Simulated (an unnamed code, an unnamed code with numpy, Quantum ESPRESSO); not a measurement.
# ScF3: band edges in two programs, part 4 of 4

Wanted: the same band-edge quantities of ScF3 from two programs at one cell.

Quantum ESPRESSO 7.5 and the unnamed code; DFT LDA, scalar-relativistic, plane waves, PseudoDojo norm-conserving pseudopotentials.

So far. Step 6 (Deformation potentials, Quantum ESPRESSO): One per cent more volume, by uniform scaling, moves the gap of 6.40 eV by -50 meV. Step 7 (Zone-centre phonons and dielectric response, Quantum …): The ε∞ is isotropic, 2.27. Mean Born charge (rows field, columns displacement), before the sum rule: Sc1 3.97, F2 -1.32 e.

### Step 8. Modes, infrared intensities and the static constant, Quantum ESPRESSO

The dynamical matrix is diagonalised with the sum rule, and the modes' dipoles give the ionic part of the static constant.

Contents of dynmat.in:

```
&INPUT
  fildyn = 'g.dyn'
  asr    = 'simple'
  fileig = 'dynmat.eig'
  lperm  = .true.
/
```

Launch:

```bash
$ dynmat.x -in dynmat.in > dynmat.out
```

The log of the run:

```text
[banner, memory and clock lines left out]
Program DYNMAT v.7.5

     Reading Dynamical Matrix from file g.dyn
     ...Force constants read
     ...epsilon and Z* read
     A direction for q was not specified:TO-LO splitting will be absent

     Polarizability (A^3 units)
     multiply by 0.703090 for Clausius-Mossotti correction
         6.309455    0.000000    0.000000
         0.000000    6.309455    0.000000
         0.000000    0.000000    6.309455

     IR activities are in (D/A)^2/amu units

# mode   [cm-1]    [THz]      IR
    1     -0.00   -0.0000    0.0000
    2     -0.00   -0.0000    0.0000
    3      0.00    0.0000    0.0000
    4    124.45    3.7308    0.0000
    5    124.45    3.7308    0.0000
    6    124.45    3.7308    0.0000
    7    188.03    5.6369    3.7272
    8    188.03    5.6369    3.7272
    9    188.03    5.6369    3.7272
   10    490.60   14.7079   14.1892
   11    490.60   14.7079   14.1892
   12    490.60   14.7079   14.1892

Electronic dielectric permittivity tensor (relative, adimensional)
         2.266881    0.000000    0.000000
         0.000000    2.266881    0.000000
         0.000000    0.000000    2.266881

 ... with zone-center polar mode contributions
         7.868688    0.000000   -0.000000
         0.000000    7.868688   -0.000000
        -0.000000   -0.000000    7.868688

9 [cm-1]
 (  0.031819   0.000000     0.018447   0.000000     0.434209  -0.000000   )
 (  0.015148   0.000000    -0.026217   0.000000    -0.617093   0.000000   )
 ( -0.045220   0.000000     0.008782   0.000000    -0.617093   0.000000   )
 ( -0.045220   0.000000    -0.026217   0.000000     0.206717  -0.000000   )
     freq (    8) =       5.636926 [THz] =     188.027629 [cm-1]
 (  0.094206   0.000000     0.424727   0.000000    -0.024948   0.000000   )
 (  0.044849   0.000000    -0.603617   0.000000     0.035456   0.000000   )
 ( -0.133884   0.000000     0.202203   0.000000     0.035456   0.000000   )
 ( -0.133884   0.000000    -0.603617   0.000000    -0.011877   0.000000   )
     freq (    9) =       5.636926 [THz] =     188.027629 [cm-1]
 (  0.424268   0.000000    -0.095691   0.000000    -0.027025   0.000000   )
 (  0.201984   0.000000     0.135995   0.000000     0.038407   0.000000   )
 ( -0.602964   0.000000    -0.045556   0.000000     0.038407   0.000000   )
 ( -0.602964   0.000000     0.135995   0.000000    -0.012866   0.000000   )
     freq (   10) =      14.707930 [THz] =     490.603727 [cm-1]
 ( -0.000000   0.000000     0.000000   0.000000    -0.311100   0.000000   )
 (  0.000000   0.000000     0.000000   0.000000    -0.101643   0.000000   )
 ( -0.000000   0.000000    -0.000000   0.000000    -0.101643   0.000000   )
 ( -0.000000   0.000000     0.000000   0.000000     0.939443   0.000000   )
     freq (   11) =      14.707930 [THz] =     490.603727 [cm-1]
 ( -0.009585   0.000000     0.310953   0.000000     0.000000   0.000000   )
 (  0.028944   0.000000     0.101595   0.000000     0.000000   0.000000   )
 ( -0.003132   0.000000    -0.938997   0.000000    -0.000000   0.000000   )
 ( -0.003132   0.000000     0.101595   0.000000    -0.000000   0.000000   )
     freq (   12) =      14.707930 [THz] =     490.603727 [cm-1]
 (  0.310953   0.000000     0.009585   0.000000     0.000000   0.000000   )
 ( -0.938997   0.000000     0.003132   0.000000     0.000000   0.000000   )
 (  0.101595   0.000000    -0.028944   0.000000    -0.000000   0.000000   )
 (  0.101595   0.000000     0.003132   0.000000    -0.000000   0.000000   )
 **************************************************************************
```

Unit eigenvectors of the mass-weighted matrix after the sum rule; no LO-TO term. Modes at Γ, with each element's share of the kinetic energy:

| mode | frequency (cm⁻¹) | symmetry | Sc % | F % |
| --- | --- | --- | --- | --- |
| 1 | 0.0 | T_1u G_15 G_4- I | 44 | 56 |
| 2 | 0.0 | T_1u G_15 G_4- I | 44 | 56 |
| 3 | 0.0 | T_1u G_15 G_4- I | 44 | 56 |
| 4 | 124.4 | T_2u G_25 G_5- | 0 | 100 |
| 5 | 124.4 | T_2u G_25 G_5- | 0 | 100 |
| 6 | 124.4 | T_2u G_25 G_5- | 0 | 100 |
| 7 | 188.0 | T_1u G_15 G_4- I | 36 | 64 |
| 8 | 188.0 | T_1u G_15 G_4- I | 36 | 64 |
| 9 | 188.0 | T_1u G_15 G_4- I | 36 | 64 |
| 10 | 490.6 | T_1u G_15 G_4- I | 20 | 80 |
| 11 | 490.6 | T_1u G_15 G_4- I | 20 | 80 |
| 12 | 490.6 | T_1u G_15 G_4- I | 20 | 80 |

Each mode apart, no LO-TO term. Infrared lines, with heights relative to the strongest:

| position (cm⁻¹) | lines merged | label | IR intensity, relative |
| --- | --- | --- | --- |
| 124 | 3 | T_2u G_25 G_5- | 0.0 |
| 188 | 3 | T_1u G_15 G_4- I | 26 |
| 491 | 3 | T_1u G_15 G_4- I | 100 |

ε₀ (ions relaxed, fixed cell):

```
7.87 0.00 0.00
0.00 7.87 0.00
0.00 0.00 7.87
```

The highest mode in this list at Γ, 490.6 cm⁻¹, is mostly motion of F (80 % of the kinetic energy). The strongest infrared line lies at 491 cm⁻¹ (T_1u G_15 G_4- I), followed by 188 (T_1u G_15 G_4- I).

### Step 9. Bands over the whole zone, the unnamed code

This step: DFT LDA, scalar-relativistic, plane waves, PseudoDojo norm-conserving pseudopotentials (unnamed code).

Contents of input.yaml:

```yaml
crystal:
  lattice:
    - [3.97028802, 0.0, 0.0]
    - [0.0, 3.97028802, 0.0]
    - [0.0, 0.0, 3.97028802]
  atoms:
    - { symbol: Sc, position: [0.0, 0.0, 0.0] }
    - { symbol: F, position: [0.5, 0.0, 0.0] }
    - { symbol: F, position: [0.0, 0.5, 0.0] }
    - { symbol: F, position: [0.0, 0.0, 0.5] }
kpoints:
  mp_grid: { grid: [6, 6, 6] }
  band_path:
    path:
      - [[0.0, 0.0, 0.0], [0.0, 0.5, 0.0], [0.5, 0.5, 0.0], [0.0, 0.0, 0.0], [0.5, 0.5, 0.5], [0.0, 0.5, 0.0]]
      - [[0.5, 0.5, 0.5], [0.5, 0.5, 0.0]]
    npoints: 8
hamiltonian:
  xc: lda
  pseudopotentials: { kind: nc, accuracy: standard }
scf:
  occupations: { method: gaussian, width: 0.01 }
  n_extra_bands: 10
output:
  eigenvalues: true
  boltztrap: { nscf_kmesh: [14, 14, 14] }
basis:
  ecutwfc: 1142.88
checkpoint:
  read: start.run
  write: ck
  compress: false
  write_wavefunctions: false
  write_every: 100000
```

Launch:

```bash
$ dft run input.yaml --threads 4 --pin off --max-ram 9216MiB --backend cpu --events-out ev --progress --plain --runs-dir out
```

The log of the run:

```text
scf.n_extra_bands = 10 over 16 filled bands (N_el = 32.0): the run solves 26 bands
Engine: dft, x86_64-unknown-linux-gnu
Pseudopotentials: kind: nc
Pseudopotential: Sc, nc, valence charge 11, recommended cutoff 1061.244064 eV (normal), Sc.nc.paw (PseudoDojo's, or run here from an input of PseudoDojo's; its table is named by hamiltonian.pseudopotentials.accuracy)
[...]
--- Band table (eV; the first three rows and the last of 20) ---
  k-point 0: bands = [... 12 lower, -0.9753, -0.9132, -0.9132, -0.9132, 6.0383, 6.0383, 6.0383, 7.3777, ... 6 higher]
  k-point 1: bands = [... 12 lower, -1.0969, -1.0093, -0.9301, -0.9301, 6.0495, 6.2829, 6.2829, 7.7366, ... 6 higher]
  k-point 2: bands = [... 12 lower, -1.3919, -1.0763, -0.9286, -0.9286, 6.0720, 6.7695, 6.7695, 7.9676, ... 6 higher]
  k-point 19: bands = [... 12 lower, -2.7625, -0.3589, -0.3589, -0.3589, 7.7913, 7.7913, 7.7913, 10.8572, ... 6 higher]
[key lines of the parts left out:]
SCF converged after 2 iterations
Free energy (F): -3331.298650 eV
Fermi energy:    2.839719 eV
```

Elapsed: 5.5 s, on 4 threads; peak memory 0.72 GiB.

This step gave:

- free energy: -3331.2987 eV
- energy per atom: -832.8247 eV
- direct gap on the ground-state mesh: 6.952 eV

Electronic bands along the path, in eV, zero at the Fermi level of the run; v1 is the highest filled band, c1 the lowest empty one:

| point | v4 | v3 | v2 | v1 | c1 | c2 | c3 | c4 |
| --- | --- | --- | --- | --- | --- | --- | --- | --- |
| Γ | -3.81 | -3.75 | -3.75 | -3.75 | 3.20 | 3.20 | 3.20 | 4.54 |
| halfway | -4.08 | -3.88 | -3.77 | -3.77 | 3.22 | 3.69 | 3.69 | 5.12 |
| X | -4.43 | -3.95 | -3.77 | -3.77 | 3.24 | 4.17 | 4.17 | 5.13 |
| halfway | -4.23 | -4.06 | -4.03 | -3.46 | 3.73 | 4.19 | 4.53 | 5.62 |
| M | -4.40 | -4.20 | -4.20 | -3.20 | 4.21 | 4.21 | 4.90 | 5.82 |
| halfway | -4.09 | -4.05 | -3.99 | -3.58 | 3.69 | 3.72 | 4.09 | 5.47 |
| Γ | -3.81 | -3.75 | -3.75 | -3.75 | 3.20 | 3.20 | 3.20 | 4.54 |
| halfway | -4.82 | -3.65 | -3.65 | -3.52 | 4.08 | 4.13 | 4.13 | 6.56 |
| R | -5.60 | -3.20 | -3.20 | -3.20 | 4.95 | 4.95 | 4.95 | 8.02 |
| halfway | -4.84 | -3.60 | -3.55 | -3.41 | 4.13 | 4.53 | 4.56 | 6.57 |
| X | -4.43 | -3.95 | -3.77 | -3.77 | 3.24 | 4.17 | 4.17 | 5.13 |
| jump to R | -5.60 | -3.20 | -3.20 | -3.20 | 4.95 | 4.95 | 4.95 | 8.02 |
| halfway | -5.22 | -3.48 | -3.48 | -3.20 | 4.57 | 4.57 | 4.92 | 6.96 |
| M | -4.40 | -4.20 | -4.20 | -3.20 | 4.21 | 4.21 | 4.90 | 5.82 |

The path shows an indirect gap of 6.40 eV (valence top at R, conduction bottom at Γ). The least direct gap is 6.95 eV.

### Step 10. Effective masses, the unnamed code

input.yaml, the sections that differ from step 9:

```yaml
kpoints:
  mp_grid: { grid: [6, 6, 6] }
output:
  eigenvalues: true
  eigenstates:
    kpoints:
      - [0.0, 0.0, 0.0]
      - [0.005055128, 0.0, 0.0]
      - [0.0, 0.005055128, 0.0]
      - [0.0, 0.0, 0.005055128]
      - [0.003574515, 0.003574515, 0.0]
      - [0.003574515, -0.003574515, 0.0]
      - [0.003574515, 0.0, 0.003574515]
      - [0.003574515, 0.0, -0.003574515]
      [... 151 more points cut here ...]
# crystal, hamiltonian, scf, basis, checkpoint: as in step 9
```

The log of the run:

```text
[...]
Crystal: 4 atoms, lattice volume = 62.584 Å³
Basis set: ecut = 1142.88 eV, 5449 PW (Γ)
Bands: 26, of which v1, the nominal top of the filled ones, is band 16 counted from 1 (15 counted from 0)
Symmetry: 48 space group operations
[...]
k-points: 20 of 216
[...]
--- Band table (eV; the first three rows and the last of 20) ---
  k-point 0: bands = [... 12 lower, -0.9753, -0.9132, -0.9132, -0.9132, 6.0383, 6.0383, 6.0383, 7.3777, ... 6 higher]
  k-point 1: bands = [... 12 lower, -1.0969, -1.0093, -0.9301, -0.9301, 6.0495, 6.2829, 6.2829, 7.7366, ... 6 higher]
  k-point 2: bands = [... 12 lower, -1.3919, -1.0763, -0.9286, -0.9286, 6.0720, 6.7695, 6.7695, 7.9676, ... 6 higher]
  k-point 19: bands = [... 12 lower, -2.7625, -0.3589, -0.3589, -0.3589, 7.7913, 7.7913, 7.7913, 10.8572, ... 6 higher]
[key lines of the parts left out:]
SCF converged after 2 iterations
Free energy (F): -3331.298650 eV
Fermi energy:    2.839719 eV
```

Run time: 5.8 s. Hardware: 4 threads; peak memory 0.84 GiB; 22 s of CPU time.

Principal masses from central differences at 0.008 and 0.03 1/Å; none where several bands meet, where no mass tensor could be fitted or where the gap at the point is too small for a parabola. Band extrema:

| band | point | k1 | k2 | k3 | valleys in the zone | degeneracy | E - E_VBM (eV) | direct gap there (eV) | m1 (m_e) | m2 (m_e) | m3 (m_e) | DOS mass of one valley (m_e) | conductivity mass (m_e) | non-parabolicity (1/eV) |
| --- | --- | --- | --- | --- | --- | --- | --- | --- | --- | --- | --- | --- | --- | --- |
| conduction | Γ | 0 | 0 | 0 | 1 | 3 | 6.397 | 6.952 | - | - | - | - | - | - |
| valence | R | -0.5 | -0.5 | -0.5 | 1 | 3 | 0 | 8.15 | - | - | - | - | - | - |
| valence | Γ | 0 | 0 | 0 | 1 | 3 | -0.5543 | 6.952 | - | - | - | - | - | - |

Cartesian directions of the cell. Directional masses, by row:

| band | point | branch from the edge | offset from the edge (eV) | m along 100 (m_e) | m along 010 (m_e) | m along 001 (m_e) | m along 110 (m_e) | m along 101 (m_e) | m along 011 (m_e) | m along 111 (m_e) |
| --- | --- | --- | --- | --- | --- | --- | --- | --- | --- | --- |
| conduction | Γ | 1 | 0 | 21.7 | 21.7 | 21.7 | 1.99 | 1.99 | 1.99 | 1.53 |
| conduction | Γ | 2 | 0 | 0.985 | 0.985 | 0.985 | 1.79 | 1.79 | 1.79 | 1.41 |
| conduction | Γ | 3 | 0 | 0.985 | 0.985 | 0.985 | 0.985 | 0.985 | 0.985 | 1.41 |
| valence | R | 1 | 0 | - | - | - | 5.87 | 5.87 | 5.87 | 4.44 |
| valence | R | 2 | 0 | 2.15 | 2.15 | 2.15 | 3.34 | 3.34 | 3.34 | 2.82 |
| valence | R | 3 | 0 | 2.15 | 2.15 | 2.15 | 2.15 | 2.15 | 2.15 | 2.82 |
| valence | Γ | 1 | 0 | 4.44 | 4.44 | 4.44 | 4.34 | 4.34 | 4.34 | 2.08 |
| valence | Γ | 2 | 0 | 4.44 | 4.44 | 4.44 | 1.63 | 1.63 | 1.63 | 2.08 |
| valence | Γ | 3 | 0 | 0.658 | 0.658 | 0.658 | 0.888 | 0.888 | 0.888 | 0.991 |

The refined gap is 6.397 eV, within a few meV of the value on the ground-state mesh. The valence top is threefold here, which spin–orbit coupling would split.

### Step 11. Transport from the interpolated bands, the unnamed code

This step: DFT LDA, scalar-relativistic, plane waves, PseudoDojo norm-conserving pseudopotentials (unnamed code with numpy post-processing).

Mean of the diagonal. Seebeck coefficient against n-type doping:

| n-type doping (cm^-3) | 300 K (μV/K) | 600 K (μV/K) | 900 K (μV/K) |
| --- | --- | --- | --- |
| 1.0e17 | -932 | -1003 | -1040 |
| 1.0e18 | -734 | -804 | -841 |
| 3.0e18 | -640 | -710 | -747 |
| 1.0e19 | -536 | -606 | -643 |
| 3.0e19 | -442 | -511 | -548 |
| 1.0e20 | -339 | -408 | -445 |
| 3.0e20 | -247 | -314 | -350 |
| 1.0e21 | -151 | -212 | -247 |

Mean of the diagonal. Seebeck coefficient against p-type doping:

| p-type doping (cm^-3) | 300 K (μV/K) | 600 K (μV/K) | 900 K (μV/K) |
| --- | --- | --- | --- |
| 1.0e17 | 1018 | 1076 | 1111 |
| 1.0e18 | 820 | 878 | 912 |
| 3.0e18 | 725 | 783 | 818 |
| 1.0e19 | 621 | 680 | 714 |
| 3.0e19 | 526 | 585 | 619 |
| 1.0e20 | 423 | 481 | 515 |
| 3.0e20 | 328 | 386 | 421 |
| 1.0e21 | 225 | 283 | 317 |

Settings: bands on 14×14×14 points, 832 star functions (5 a point), sums on 88×88×88; no shift of the gap.

### Step 12. Deformation potentials, the unnamed code

This step gave:

| Property | Result |
| --- | --- |
| bulk modulus | 107 GPa |
| conduction volume potential | 1.806 eV, from the deepest semicore band |
| valence volume potential | 6.818 eV, from the deepest semicore band |
| C11 | 282 GPa |
| effective acoustic potentials | 1.81 eV, electrons, as the scattering model takes them: the volume part, with a shear part where a uniaxial potential or b and d were obtained; below cubic symmetry the r.m.s. over the strain directions that were run, each counted once |
| volume deformation potential of the gap | -5.012 eV, dE_gap/dlnV |

Central differences at +-0.005; hydro per unit volume strain; trig: xy = yz = xz; mean over a degenerate set; potential at the nuclei: smooth potential under a Gaussian of 0.2 Å, mean over atoms; neither reference gives absolute potentials. Deformation, by row:

| strain | band | point | kx (Å⁻¹) | ky (Å⁻¹) | kz (Å⁻¹) | dE/d(strain), from the electrostatic potential at the nuclei (eV) | the same from the deepest semicore band (eV) | lowest branch less the mean (eV) | highest branch less the mean (eV) |
| --- | --- | --- | --- | --- | --- | --- | --- | --- | --- |
| hydro | conduction | Γ | 0 | 0 | 0 | -3.107 | 1.806 | 0 | 0 |
| hydro | valence | R | -0.791 | -0.791 | -0.791 | 1.905 | 6.818 | 0 | 0 |
| zz | conduction | Γ | 0 | 0 | 0 | -3.14 | 1.816 | -0.338 | 0.169 |
| zz | valence | R | -0.791 | -0.791 | -0.791 | 1.912 | 6.869 | -3.328 | 1.664 |
| trig | conduction | Γ | 0 | 0 | 0 | -0.018 | 0.015 | -0.198 | 0.397 |
| trig | valence | R | -0.791 | -0.791 | -0.791 | 0.015 | 0.048 | -0.143 | 0.071 |

One per cent more volume, by uniform scaling, moves the gap of 6.40 eV by -50 meV.

### Step 13. Zone-centre phonons and dielectric response, the unnamed code

Phonons follow from the second derivative of the energy, found here by linear response.

This step: DFT LDA, scalar-relativistic, plane waves, PseudoDojo norm-conserving pseudopotentials (unnamed code).

input.yaml, the sections that differ from step 10:

```yaml
scf:
  occupations: { method: fixed }
output:
  eigenvalues: true
phonons:
  method: dfpt
  dielectric: true
  rigid_motions: translations
# crystal, kpoints, hamiltonian, basis: as in step 10
# checkpoint: removed
```

The log of the run:

```text
[...]
Crystal: 4 atoms, lattice volume = 62.584 Å³
Basis set: ecut = 1142.88 eV, 5449 PW (Γ), exchange–correlation on 90×90×90 points (8 copies of the dense FFT grid, shifted against one another)
Bands: 20, of which v1, the nominal top of the filled ones, is band 16 counted from 1 (15 counted from 0)
Symmetry: 48 space group operations
k-points: 80 of 216 (irreducible under 2 space group operations, time reversal used)
[...]
optical modes at Γ + LO–TO along q̂ = [1.0000, 0.0000, 0.0000]:
      ω (cm⁻¹)  modes    IR ((D/Å)²/amu)
[...]
optical modes at Γ + LO–TO along q̂ = [0.0000, 1.0000, 0.0000]:
      ω (cm⁻¹)  modes    IR ((D/Å)²/amu)
[...]
optical modes at Γ + LO–TO along q̂ = [0.0000, 0.0000, 1.0000]:
      ω (cm⁻¹)  modes    IR ((D/Å)²/amu)
[...]
187.92      2             7.4529
        246.87      1             0.7238
        490.67      2            28.3701
        696.01      1            17.1877
[key lines of the parts left out:]
SCF converged after 11 iterations
Free energy (F): -3331.298650 eV
Fermi energy:    -0.358868 eV
```

It took 40 s on 4 threads; peak memory 1.7 GiB.

This step gave:

| Quantity | Value |
| --- | --- |
| free energy | -3331.2986 eV |
| VBM k | -0.5, -0.5, -0.5 |
| CBM k | 0, 0, 0 |
| point group | m-3m |

ε∞:

```
2.27 0.00 0.00
0.00 2.27 0.00
0.00 0.00 2.27
```

ε₀ (ions relaxed, fixed cell):

```
7.87 0.00 0.00
0.00 7.87 0.00
0.00 0.00 7.87
```

Born charge (rows field, columns displacement) (e), principal values of the symmetric part by kind of site:

| atom | atoms with these values | low | middle | high | mean |
| --- | --- | --- | --- | --- | --- |
| Sc1 | 1 | 3.97 | 3.97 | 3.97 | 3.97 |
| F2 | 3 | -2.69 | -0.64 | -0.64 | -1.32 |

In full for F2:

```
-2.69  0.00  0.00
 0.00 -0.64  0.00
 0.00  0.00 -0.64
```

The ions raise the dielectric constant from 2.27 to 7.87, as means over the axes. At Γ itself the modes leave out the LO-TO term; with it the longitudinal polar modes lie above their transverse partners.

### Step 14. What came out

| Item | Value |
| --- | --- |
| gap | 6.40 (Quantum ESPRESSO), 6.40 (unnamed code) eV |
| Seebeck, n-type 1e19 cm⁻³, 300 K | -536 (Quantum ESPRESSO), -536 (unnamed code) µV/K |
| Seebeck, p-type 1e19 cm⁻³, 300 K | 621 (Quantum ESPRESSO), 621 (unnamed code) µV/K |
| volume deformation potential of the gap | -5.01 (Quantum ESPRESSO), -5.01 (unnamed code) eV |
| pressure coefficient of the gap | 46.8 (Quantum ESPRESSO), 46.8 (unnamed code) meV/GPa |
| bulk modulus | 107 (Quantum ESPRESSO), 107 (unnamed code) GPa |
| C44 | 18 (Quantum ESPRESSO), 18 (unnamed code) GPa |
| ε∞ | 2.27 (Quantum ESPRESSO), 2.27 (unnamed code) |
| static dielectric constant | 7.87 (Quantum ESPRESSO), 7.87 (unnamed code) |

In words: The gaps differ by 0 meV. Among the quantities of the table that exceed 0.2 in their units, and the masses, the largest relative difference is in the ε∞ (0.0 %), and the median over these 9 is 0.0 %. Both programs use PseudoDojo norm-conserving potentials at the same cutoff, so what differs comes mostly from numerical settings: meshes, grids and thresholds, strain sizes, and the steps for the masses, which are longer in Quantum ESPRESSO away from Γ. Potentials of a single edge depend on each program's reference level, so only differences of edges are ranked here. The runs shown took, of CPU time, 3.2 min in the unnamed code, on shared hosts. The structure was relaxed in Quantum ESPRESSO beforehand. The strained runs behind the potentials are not shown. Semilocal functionals usually give gaps that are too small, and light masses that are too light along with them. Without spin–orbit coupling the valence top is threefold; the coupling would split off one band and change the heavy-hole masses.

[Launcher and loader lines and one remark on files are left out of these logs.]

[Logs are printed without paths, hosts, clocks, repeated set-up lines and the standing remarks that a program may print on its own settings, such as how far it seeks lower states.]

[Hosts, paths, dates, database ids (printed as entryN), source tags and the programs' standing remarks are cut or masked in the printed files.]
